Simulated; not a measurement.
```json
{"subject": "Ba3TiO (model structure): optical spectrum from first principles", "lattice_ang": [[5.4742, 0.0, -0.0], [0.0, 5.4742, 0.0], [-0.0, 0.0, 5.4742]], "atoms": [["Ba", 0.5, 0.5, 0.0], ["Ba", 0.5, 0.0, 0.5], ["Ba", 0.0, 0.5, 0.5], ["Ti", 0.0, 0.0, 0.0], ["O", 0.5, 0.5, 0.5]], "method": "DFT, PBE, plane-wave PAW, default files, scalar-relativistic, independent-particle optical response without local fields (and 2 further levels or steps)", "program": "unnamed code", "settings_of_one_run": "response mesh 6×6×6, line width 0.15 eV, carrier damping 0.1 eV, cutoff 420 eV, Fermi-Dirac occupations, smearing width 0.1 eV, geometry relaxed", "cost": "3 runs, 1.8 min in all on 2 threads of Arm Neoverse V2, shared host (the runs of this entry)", "notes": "The structure was built from a prototype and need not be the compound’s stable phase. This run has no spin polarisation, although Ti can carry a moment. The program’s warnings: optics on partly filled bands. The Fermi-Dirac width of 0.1 eV acts as an electron temperature of 1200 K in the carriers’ term. In the base run ε includes the program’s bounded estimate of what the bands above those summed add. Along x the bare Drude plasma energy is 2.6 eV; Re ε first rises through zero at 3.90 eV, higher, since interband strength adds to the carriers’. Im ε is 2.4 there, so the loss peak at that energy is weak. The run has no spin polarisation; magnetic order or correlation, untested here, could change the spectrum. Spin-orbit coupling is left out although heavy atoms are present.", "results": {"gap_on_the_path": "0 eV", "main_peak_of_the_optical_conductivity_above_1_ev_first_axis": "14.9 eV", "drude_plasma_energy_first_axis": "2.60 eV", "centre_of_weight_of_the_strongest_loss_peak_in_the_window_first_axis": "22.5 eV"}}
```

[Logs are printed without paths, hosts, clocks, repeated set-up lines and the standing remarks that a program may print on its own settings, such as how far it seeks lower states.]

[Hosts, paths, dates, database ids (printed as entryN), source tags and the programs' standing remarks are cut or masked in the printed files.]
